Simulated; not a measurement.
# Magnetic state of CaMn2Ge2 from several starts

Wanted: the moments of CaMn2Ge2 and the energy of each order that was tried.

Main program and level: unnamed code; LDA; plane-wave spin-polarised DFT, collinear, default PAW files, self-consistent single point.

In doubt: couplings from runs with rigid moments are approximate, which bears on exchange couplings and what follows from them.

**1. Set-up**

It takes space group I4/mmm (No. 139, tetragonal). The conventional cell has a = 4.170 Å, b = 4.170 Å, c = 10.880 Å, α = 90.00°, β = 90.00°, γ = 90.00°. Nearest to Ca lie 8 Ge at 3.22 Å and 8 Mn at 3.43 Å. Mn has 4 Ge at 2.53 Å and 4 Mn at 2.95 Å and 4 Ca at 3.43 Å nearest. Nearest to Ge lie 4 Mn at 2.53 Å and 1 Ge at 2.59 Å and 4 Ca at 3.22 Å. Farther neighbours are not listed.

**2. Start 1: ferro ++**

The first start has every moment pointing the same way.

Input file input.yaml:

```yaml
crystal:
  lattice:
    - [-2.085, 2.085, 5.44]
    - [2.085, -2.085, 5.44]
    - [2.085, 2.085, -5.44]
  atoms:
    - { symbol: Ca, position: [0.0, 0.0, 0.0] }
    - { symbol: Mn, position: [0.75, 0.25, 0.5], spin: 3.5 }
    - { symbol: Mn, position: [0.25, 0.75, 0.5], spin: 3.5 }
    - { symbol: Ge, position: [0.381, 0.381, 0.0] }
    - { symbol: Ge, position: [0.619, 0.619, 0.0] }
magnetization:
  spin_polarized: true
kpoints:
  mp_grid: { grid: [12, 12, 12] }
hamiltonian:
  xc: lda
scf:
  occupations: { method: fermi_dirac, width: 0.15 }
  lower_state_search: "off"
checkpoint:
  write: ground.run
  compress: false
  write_wavefunctions: false
  write_every: 100000
```

The run is started by

```console
> dft run input.yaml --threads 4 --pin off --max-ram 8192MiB --backend cpu --events-out ev --progress --plain --runs-dir out
```

Numbers of over 12 decimals in the logs are rounded to 6 here.

Output:

```text
basis.fft_grid_basis auto: the FFT boxes are laid along the combinations [[1, 0, 1], [0, 1, 1], [0, 0, 1]] of the cell's own vectors, 4.170, 4.170 and 6.188 Å long. The dense box has 30×30×45 points. Along the cell's own vectors, as sized, it would have 45×45×45, 2.25 times as many. Of the 16 symmetry operations that the crystal satisfies within crystal.symmetry.tolerance (time reversal apart; of a slab, those that k [...]
band count auto-derived: 46 (N_el = 68.0; filled up to band 34; 45 by the electrons, moments and atoms)
Engine: dft, aarch64-unknown-linux-gnu
Pseudopotentials: kind: paw
Pseudopotential: Ca, paw, valence charge 10, recommended cutoff 420 eV (normal), Ca.paw
Pseudopotential: Mn, paw, valence charge 15, recommended cutoff 420 eV (normal), Mn.paw
Pseudopotential: Ge, paw, valence charge 14, recommended cutoff 420 eV (normal), Ge.paw
Functional definition: SPW92
  exchange = slater_x
  correlation = pw_c
Crystal: 5 atoms, lattice volume = 94.596 Å³
Basis set: ecut = 420 eV, 1815 PW (Γ), FFT grids on a1+a3, a2+a3, a3
Bands: 46, of which v1, the nominal top of the filled ones, is band 34 counted from 1 (33 counted from 0)
Symmetry: 16 space group operations
Space group: I4/mmm (ITA 139), of the structure as read, at distance tolerance 4.6e-5 Å
Magnetic group: BNS 139.531 (UNI 1191), of the structure as read, at distance tolerance 4.6e-5 Å
k-points: 163 of 1728
Non-local potential: Ca, projectors of the file, l = 0: 3, l = 1: 2, l = 2: 2
Non-local potential: Mn, projectors of the file, l = 0: 3, l = 1: 2, l = 2: 3, l = 3: 1
Non-local potential: Ge, projectors of the file, l = 0: 2, l = 1: 2, l = 2: 3, l = 3: 1
PAW form: soft (Blöchl's): semilocal exchange-correlation on the pseudo side does not see the compensation charge
PAW frozen core: Ca, regenerated for the run's functional, and the local potential with it (the file was generated under x = pbe(κ = 0.804, μ = 0.219515), c = pbe(β = 0.066725))
PAW frozen core: Mn, regenerated for the run's functional, and the local potential with it (the file was generated under x = pbe(κ = 0.804, μ = 0.219515), c = pbe(β = 0.066725))
PAW frozen core: Ge, regenerated for the run's functional, and the local potential with it (the file was generated under x = pbe(κ = 0.804, μ = 0.219515), c = pbe(β = 0.066725))
PAW one-centre angular grid: Ca, 110 points (default); XC on 64 Gauss nodes
PAW one-centre angular grid: Mn, 590 points (default); XC on 64 Gauss nodes
PAW one-centre angular grid: Ge, 590 points (default); XC on 64 Gauss nodes
Initial density: superposition of atomic densities (chi_scale 0.1, normalization cell, long waves kept (reshape's long-wave potential 0.00 eV rms))
Starting moments: Σ|m| = 7 μB on 2 of 5 sites
Initial wavefunctions: pseudopotential atomic-orbital guess
Functional: x = slater, c = lda
SCF iter   1: F=—  HF=-17889.122976 eV  |F-HF|=—  |Δ(HF+E_count)|=         —  Δρ=6.34e-2 (↑2.82e-2 ↓6.34e-2)  dr2=1.16e1  dr2_m=4.60e-1  M=5.238 μB ∫|m|=6.018 μB  β_m=0.30  ethr=3.10e-3  ⟨swp⟩=8.3  Hψ=63028  notcnv=0  defer=2
preconditioner: auto → Kerker (q_TF=auto, 2.582 Å⁻¹)  [metal: Δε(μ)=0.002 eV  Ē_g=15.514 eV  σ=0.150 eV  W_gap=0.00  n_scr=32 (ndim 8)  ℏωp=27.0 eV  f_vac=0.000  D(μ)=4.19/eV (n_scr^D=32)]
spin=Collinear: Kerker preconditioning applied to the charge; magnetization (m = ρ↑ − ρ↓) channel mixes plain (no charge-response kernel on spin).
SCF iter   2: F=—  HF=-17888.012504 eV  |F-HF|=—  |Δ(HF+E_count)|=    1.11e0  Δρ=3.60e-2 (↑3.60e-2 ↓1.90e-2)  dr2=1.54e0  dr2_m=4.04e-1  M=5.555 μB ∫|m|=6.288 μB  β_m=0.30  ethr=3.10e-3  ⟨swp⟩=3.9  Hψ=33277  notcnv=0  defer=119
Mixer restart at iter 2: flushing history
spin-set hold released at iteration 2 (the charge has settled, or the pull on large starting moments outlasts its swing): the magnetisation degrees of freedom join the quasi-Newton model from the next iteration; the mixer history was flushed
SCF iter   3: F=—  HF=-17887.787924 eV  |F-HF|=—  |Δ(HF+E_count)|=   2.25e-1  Δρ=2.09e-2 (↑1.77e-2 ↓2.09e-2)  dr2=1.04e0  dr2_m=2.17e-1  M=5.419 μB ∫|m|=6.200 μB  β_m=0.48  ethr=2.27e-3  ⟨swp⟩=2.3  Hψ=20889  notcnv=0  defer=30
SCF iter   4: F=—  HF=-17887.646281 eV  |F-HF|=—  |Δ(HF+E_count)|=   1.42e-1  Δρ=1.87e-2 (↑1.87e-2 ↓1.05e-2)  dr2=3.53e-1  dr2_m=1.35e-1  M=5.283 μB ∫|m|=6.061 μB  β_m=0.66  ethr=1.52e-3  ⟨swp⟩=2.1  Hψ=18300  notcnv=0  defer=17
SCF iter   5: F=—  HF=-17887.581021 eV  |F-HF|=—  |Δ(HF+E_count)|=   6.53e-2  Δρ=5.86e-3 (↑5.86e-3 ↓3.03e-3)  dr2=1.97e-2  dr2_m=1.48e-2  M=4.995 μB ∫|m|=5.783 μB  β_m=0.80  ethr=5.20e-4  ⟨swp⟩=3.2  Hψ=30224  notcnv=0  defer=23
SCF iter   6: F=—  HF=-17887.581901 eV  |F-HF|=—  |Δ(HF+E_count)|=   8.79e-4  Δρ=2.38e-3 (↑2.38e-3 ↓1.34e-3)  dr2=6.27e-3  dr2_m=1.98e-3  M=4.892 μB ∫|m|=5.663 μB  β_m=0.77  ethr=2.90e-5  ⟨swp⟩=2.0  Hψ=24064  notcnv=0  defer=23
SCF iter   7: F=—  HF=-17887.579981 eV  |F-HF|=—  |Δ(HF+E_count)|=   1.92e-3  Δρ=1.38e-3 (↑3.66e-4 ↓1.38e-3)  dr2=3.21e-3  dr2_m=3.34e-4  M=4.850 μB ∫|m|=5.616 μB  β_m=0.88  ethr=9.22e-6  ⟨swp⟩=2.0  Hψ=23283  notcnv=0  defer=23
SCF iter   8: F=—  HF=-17887.579854 eV  |F-HF|=—  |Δ(HF+E_count)|=   1.27e-4  Δρ=3.81e-4 (↑3.81e-4 ↓3.46e-4)  dr2=4.76e-4  dr2_m=1.72e-6  M=4.827 μB ∫|m|=5.584 μB  β_m=0.83  ethr=4.72e-6  ⟨swp⟩=2.3  Hψ=22734  notcnv=0  defer=23
SCF iter   9: F=—  HF=-17887.579776 eV  |F-HF|=—  |Δ(HF+E_count)|=   7.75e-5  Δρ=1.99e-4 (↑1.99e-4 ↓1.36e-4)  dr2=1.10e-4  dr2_m=1.02e-6  M=4.825 μB ∫|m|=5.580 μB  β_m=0.91  ethr=7.00e-7  ⟨swp⟩=2.9  Hψ=27445  notcnv=0  defer=23
SCF iter  10: F=—  HF=-17887.579767 eV  |F-HF|=—  |Δ(HF+E_count)|=   8.79e-6  Δρ=2.93e-5 (↑1.98e-5 ↓2.93e-5)  dr2=2.80e-6  dr2_m=6.84e-8  M=4.824 μB ∫|m|=5.580 μB  β_m=0.96  ethr=1.62e-7  ⟨swp⟩=2.0  Hψ=16418  notcnv=0  defer=23
SCF iter  11: F=—  HF=-17887.579770 eV  |F-HF|=—  |Δ(HF+E_count)|=   2.90e-6  Δρ=1.11e-5 (↑7.97e-6 ↓1.11e-5)  dr2=4.92e-7  dr2_m=5.63e-9  M=4.824 μB ∫|m|=5.579 μB  β_m=0.98  ethr=4.12e-9  ⟨swp⟩=1.2  Hψ=15061  notcnv=0  defer=22
SCF iter  12: F=-17887.579770 eV  HF=-17887.579770 eV  |F-HF|=1.91e-8  |Δ(HF+E_count)|=   7.86e-8  Δρ=3.45e-6 (↑3.45e-6 ↓2.52e-6)  dr2=2.22e-8  dr2_m=8.65e-10  M=4.824 μB ∫|m|=5.579 μB  ethr=1.47e-10  ⟨swp⟩=2.1  Hψ=27604  notcnv=0
SCF 1 converged in 12 iterations: F = -17887.579770 eV  dr2 = 2.22e-8
  greatest PAW one-centre occupation: 1.002 electrons in one spin orbital (limit 2), on the Mn atom at site 2 (counted from 0), in its partial waves of l = 1
SCF converged after 12 iterations
Magnetization: 4.8237 μB (36.4119 up, 31.5881 down)
Absolute magnetization: 5.5840 μB (∫|ρ↑−ρ↓|, with the PAW one-centre terms)
Spin contamination: 0.2408 ħ² per cell (⟨S²⟩ above its minimum at these occupations)
Per-site moments (μB) at R_I (Å): [(-0.039793, 1.328401), (2.451212, 1.041809), (2.451212, 1.041809), (-0.087264, 1.041809), (-0.087264, 1.041809)]
Free energy (F): -17887.579770 eV
Harris-Foulkes:  -17887.579770 eV  (|F-HF|=1.91e-8)
Internal energy: -17887.283882 eV  (E = F + TS)
E sigma→0 (E₀):  -17887.431826 eV
Entropy (-TS):   -0.295888 eV (-59.178 meV/atom)
Fermi energy:    10.631540 eV
--- Per-component energies (eV) ---
  E_band       = -924.710307
  E_kinetic    = 1109.225947
  E_local      = -10067.350913  (includes V_loc(G=0)·N_el)
  E_nonlocal   = 1406.572721
  E_hartree    = 4259.822242
  E_xc         = -509.808053
  E_vxc        = -588.742607  (∫ρ·V_xc dr)
  E_paw        = -7187.482413  (= ΣΔE_a)
  E_vpaw       = -1304.058519  (= ΣTr[D̂ρ^β])
  E_aug_tail   = 0.000460  (compensation charges beyond the density's cutoff)
  E_ewald      = -6903.131597
  E_core_change = 4.867724  (= ΣΔE_core)
  E_smearing   = -0.295888  (= −TS)
  E_closure    = 0.000000  (closes the sum)
  Σ components = -17887.579770   (vs F -17887.579770, Δ=0.00e0)
```

Elapsed: 27 s, on 4 threads of Arm Neoverse V1, shared host; peak memory 1.1 GiB; 1.8 min of CPU time.

Site moment by atom:

| atom | site moment (μB) |
| --- | --- |
| Ca1 | -0.04 |
| Mn2 | 2.45 |
| Mn3 | 2.45 |
| Ge4 | -0.09 |
| Ge5 | -0.09 |

The run ends ferromagnetic, with moments up to 2.45 μB.

**3. Order 2, typed as antiferro +−**

Opposed moments come next; the k mesh has the same density, so that energies compare.

Changes to input.yaml since step 2:

```diff
@@ -8,3 +8,3 @@
     - { symbol: Mn, position: [0.75, 0.25, 0.5], spin: 3.5 }
-    - { symbol: Mn, position: [0.25, 0.75, 0.5], spin: 3.5 }
+    - { symbol: Mn, position: [0.25, 0.75, 0.5], spin: -3.5 }
     - { symbol: Ge, position: [0.381, 0.381, 0.0] }
```

Output:

```text
[...]
Crystal: 5 atoms, lattice volume = 94.596 Å³
Basis set: ecut = 420 eV, 1815 PW (Γ), FFT grids on a1+a3, a2+a3, a3
Bands: 46, of which v1, the nominal top of the filled ones, is band 34 counted from 1 (33 counted from 0)
Symmetry: 8 space group operations
[...]
k-points: 163 of 1728 (time reversal used)
[...]
Starting moments: Σ|m| = 7 μB on 2 of 5 sites
Starting magnetic order: antiferromagnet; an inversion exchanges its spin sublattices: spin-degenerate at every k-point
[...]
SCF iter   1: F=—  HF=-17889.239941 eV  |F-HF|=—  |Δ(HF+E_count)|=         —  Δρ=4.61e-2 (↑4.61e-2 ↓4.61e-2)  dr2=1.06e1  dr2_m=3.48e-1  M=-0.000 μB ∫|m|=6.116 μB  β_m=0.30  ethr=3.10e-3  ⟨swp⟩=8.3  Hψ=64545  notcnv=0
[...]
SCF iter  14: F=-17887.741648 eV  HF=-17887.741648 eV  |F-HF|=9.36e-8  |Δ(HF+E_count)|=   5.50e-8  Δρ=5.55e-6 (↑5.14e-6 ↓5.55e-6)  dr2=9.12e-8  dr2_m=3.08e-9  M=0.000 μB ∫|m|=6.474 μB  ethr=1.47e-10  ⟨swp⟩=1.3  Hψ=32137  notcnv=0
SCF 1 converged in 14 iterations: F = -17887.741648 eV  dr2 = 9.12e-8
[...]
SCF converged after 14 iterations
Magnetization: 0.0000 μB (34.0000 up, 34.0000 down)
Absolute magnetization: 6.4785 μB (∫|ρ↑−ρ↓|, with the PAW one-centre terms)
[...]
Per-site moments (μB) at R_I (Å): [(-3.237574116300514e-8, 1.328401), (2.873569, 1.041809), (-2.873565, 1.041809), (-2.437108891563784e-7, 1.041809), (-2.4371088926973356e-7, 1.041809)]
Free energy (F): -17887.741648 eV
[...]
Internal energy: -17887.495800 eV  (E = F + TS)
E sigma→0 (E₀):  -17887.618724 eV
Entropy (-TS):   -0.245848 eV (-49.170 meV/atom)
Fermi energy:    10.712438 eV
[...]
```

Elapsed: 56 s, on 4 threads; peak memory 1.1 GiB.

Site moment by atom:

```csv
atom,site moment (μB)
Ca1,0.00
Mn2,2.87
Mn3,-2.87
Ge4,0.00
Ge5,0.00
```

The run ends antiferromagnetic, with moments up to 2.87 μB, 32.4 meV an atom below the first run in free energy.

**4. Start 3: antiferro q=(0,0,1/2) +−−+**

Wavevectors q are in fractions of the reciprocal vectors of the first cell as typed.

The cell is doubled to 10 atoms to hold this order.

input.yaml, the sections that differ from step 3:

```yaml
crystal:
  lattice:
    - [-2.085, 2.085, 5.44]
    - [2.085, -2.085, 5.44]
    - [4.17, 4.17, -10.88]
  atoms:
    - { symbol: Ca, position: [0.0, 0.0, 0.0] }
    - { symbol: Ca, position: [0.0, 0.0, 0.5] }
    - { symbol: Mn, position: [0.75, 0.25, 0.25], spin: 3.5 }
    - { symbol: Mn, position: [0.75, 0.25, 0.75], spin: -3.5 }
    - { symbol: Mn, position: [0.25, 0.75, 0.25], spin: -3.5 }
    - { symbol: Mn, position: [0.25, 0.75, 0.75], spin: 3.5 }
    - { symbol: Ge, position: [0.381, 0.381, 0.0] }
    - { symbol: Ge, position: [0.381, 0.381, 0.5] }
    - { symbol: Ge, position: [0.619, 0.619, 0.0] }
    - { symbol: Ge, position: [0.619, 0.619, 0.5] }
kpoints:
  mp_grid: { grid: [12, 12, 6] }
# magnetization, hamiltonian, scf, checkpoint: as in step 3
```

Output:

```text
[...]
Crystal: 10 atoms, lattice volume = 189.191 Å³
Basis set: ecut = 420 eV, 3673 PW (Γ), FFT grids on a1+a2+a3, a2, −a1+a2
Bands: 92, of which v1, the nominal top of the filled ones, is band 68 counted from 1 (67 counted from 0)
[... 1 set-up line as in the run before ...]
[...]
k-points: 154 of 864
[...]
Starting moments: Σ|m| = 14 μB on 4 of 10 sites
[...]
Free energy (F): -35774.892482 eV
[...]
Internal energy: -35774.157403 eV  (E = F + TS)
E sigma→0 (E₀):  -35774.524942 eV
Entropy (-TS):   -0.735079 eV (-73.508 meV/atom)
Fermi energy:    10.668717 eV
[...]
[key lines of the parts left out:]
SCF converged after 14 iterations
Magnetization: 0.0000 μB (68.0000 up, 68.0000 down)
```

Wall time 71 s (4 threads); peak memory 2.8 GiB; 4.7 min of CPU time.

Site moment by atom:

| atom | site moment (μB) |
| --- | --- |
| Ca1 | 0.00 |
| Ca2 | 0.00 |
| Mn3 | 2.75 |
| Mn4 | -2.75 |
| Mn5 | -2.75 |
| Mn6 | 2.75 |
| Ge7 | 0.00 |
| Ge8 | 0.00 |
| Ge9 | 0.00 |
| Ge10 | 0.00 |

The run ends antiferromagnetic, with moments up to 2.75 μB, 26.7 meV an atom above the first run in free energy.

**5. Run 4 (antiferro q=(1/2,1/2,1/2) +−−+)**

A self-consistent run from these starting moments shows which magnetic state they lead to.

This order needs a doubled cell of 10 atoms.

This run holds the same structure in another cell (a 6.188 → 12.375 Å, b 6.188 → 10.880 Å, c 12.375 → 4.170 Å, α 140.6 → 90.0°, β 140.6 → 70.3°, γ 56.9 → 28.5°).

input.yaml, the sections that differ from step 4:

```yaml
crystal:
  lattice:
    - [-4.17, 4.17, 10.88]
    - [0.0, 0.0, 10.88]
    - [0.0, 4.17, 0.0]
  atoms:
    - { symbol: Ca, position: [0.0, 0.0, 0.0] }
    - { symbol: Ca, position: [0.5, 0.0, 0.0] }
    - { symbol: Mn, position: [0.0, 0.25, 0.5], spin: 3.5 }
    - { symbol: Mn, position: [0.5, 0.25, 0.5], spin: -3.5 }
    - { symbol: Mn, position: [0.5, 0.75, 0.5], spin: -3.5 }
    - { symbol: Mn, position: [0.0, 0.75, 0.5], spin: 3.5 }
    - { symbol: Ge, position: [0.0, 0.381, 0.0] }
    - { symbol: Ge, position: [0.5, 0.381, 0.0] }
    - { symbol: Ge, position: [0.0, 0.619, 0.0] }
    - { symbol: Ge, position: [0.5, 0.619, 0.0] }
kpoints:
  mp_grid: { grid: [6, 12, 12] }
# magnetization, hamiltonian, scf, checkpoint: as in step 4
```

Output:

```text
[...]
Crystal: 10 atoms, lattice volume = 189.191 Å³
Basis set: ecut = 420 eV, 3637 PW (Γ)
Bands: 92, of which v1, the nominal top of the filled ones, is band 68 counted from 1 (67 counted from 0)
[... 1 set-up line as in the run before ...]
[...]
k-points: 100 of 864
[...]
Starting moments: Σ|m| = 14 μB on 4 of 10 sites
[...]
Free energy (F): -35775.284935 eV
[...]
Internal energy: -35774.738567 eV  (E = F + TS)
E sigma→0 (E₀):  -35775.011751 eV
Entropy (-TS):   -0.546369 eV (-54.637 meV/atom)
Fermi energy:    10.644051 eV
[...]
[key lines of the parts left out:]
SCF converged after 12 iterations
Magnetization: 0.0000 μB (68.0000 up, 68.0000 down)
```

Elapsed: 37 s, on 4 threads; peak memory 2.1 GiB; 2.4 min of CPU time.

The run ends antiferromagnetic, with moments up to 2.85 μB, 12.5 meV an atom below the first run in free energy.

**6. The states side by side**

Lowest of the starts tried; no proof of the ground state. Ranking, by row:

```csv
typed order,final state,order kept,energy over the lowest (meV an atom),energy (meV a magnetic atom),largest moment (μB),net moment (μB a cell),atoms
antiferro +-,antiferromagnetic,yes,0,0,2.874,0,5
"antiferro q=(1/2,1/2,1/2) +--+",antiferromagnetic,yes,19.84,49.59,2.848,0,10
ferro ++,ferromagnetic,yes,32.38,80.94,2.451,4.824,5
"antiferro q=(0,0,1/2) +--+",antiferromagnetic,yes,59.08,147.7,2.753,0,10
```

**7. Do the couplings give these energies?**

Couplings from a run on the lowest state (rigid moments), the nearest shells, then any above a tenth of the largest J:

```csv
pair,distance (Å),mean J (meV),range within the shell (meV)
Mn–Mn,2.95,2.52,0
Mn–Mn,4.17,10.9,0
Mn–Mn,5.44,-3.47,0
Mn–Mn,5.90,3.04,0
Mn–Mn,6.19,1.36,0
Mn–Mn,6.59,1.84,0
Mn–Mn,6.85,-1.40,1.8
Mn–Mn,8.02,-0.0950,0
```

With E = −Σ J e·e over ordered pairs, summed pair by pair out to 11.79 Å, the orders cost (meV a magnetic atom):

| typed order | self-consistent | from the couplings |
| --- | --- | --- |
| antiferro +- | 0.0 | 0.0 |
| antiferro q=(1/2,1/2,1/2) +--+ | 49.6 | 53.5 |
| ferro ++ | 80.9 | -11.5 |
| antiferro q=(0,0,1/2) +--+ | 147.7 | 93.4 |

**8. Summary of results**

| Quantity | Value |
| --- | --- |
| lowest state found | antiferromagnetic (typed antiferro +−) |
| largest site moment in that state | 2.87 μB |
| net moment a cell in that state | 0 μB |
| next state | antiferromagnetic, 49.6 meV a magnetic atom higher |

What this shows: Of the runs that finished, the antiferromagnetic state from the start «antiferro +−» lies lowest, with moments up to 2.87 μB, 50 meV a magnetic atom below the next, another antiferromagnetic state. A coupling run on the lowest state with moments reads a negative rotation (-63 meV a cell at q = (-0.50, -0.50, -0.50) of its cell, a point of a coarse mesh), so another order, collinear or not, may lie lower; for orders in the ranking the self-consistent energies outweigh this reading. The couplings rank the orders otherwise than the self-consistent runs; why was not tested.

To bear in mind: Only free energies at a smearing of 0.15 eV are compared; with states at the Fermi level the differences shift at zero width. Only 4 distinct collinear end states were compared; further patterns, canted and longer-period orders are not in the ranking. The cell is a database entry; whether it is the phase that this substance takes at low temperature was not checked, so the results belong to this structure alone. The program's own search for lower states was off in the run that this rests on.

[Logs and program files are shortened in this print: banners, set-up blocks, solver, clock and traceback lines can be left out without a mark of their own.]

[Logs are printed without paths, hosts, clocks, repeated set-up lines and the standing remarks that a program may print on its own settings, such as how far it seeks lower states.]

[Hosts, paths, dates, database ids (printed as entryN), source tags and the programs' standing remarks are cut or masked in the printed files.]

[Where a cell is said to come from a database of computed structures, the database is the Materials Project.]
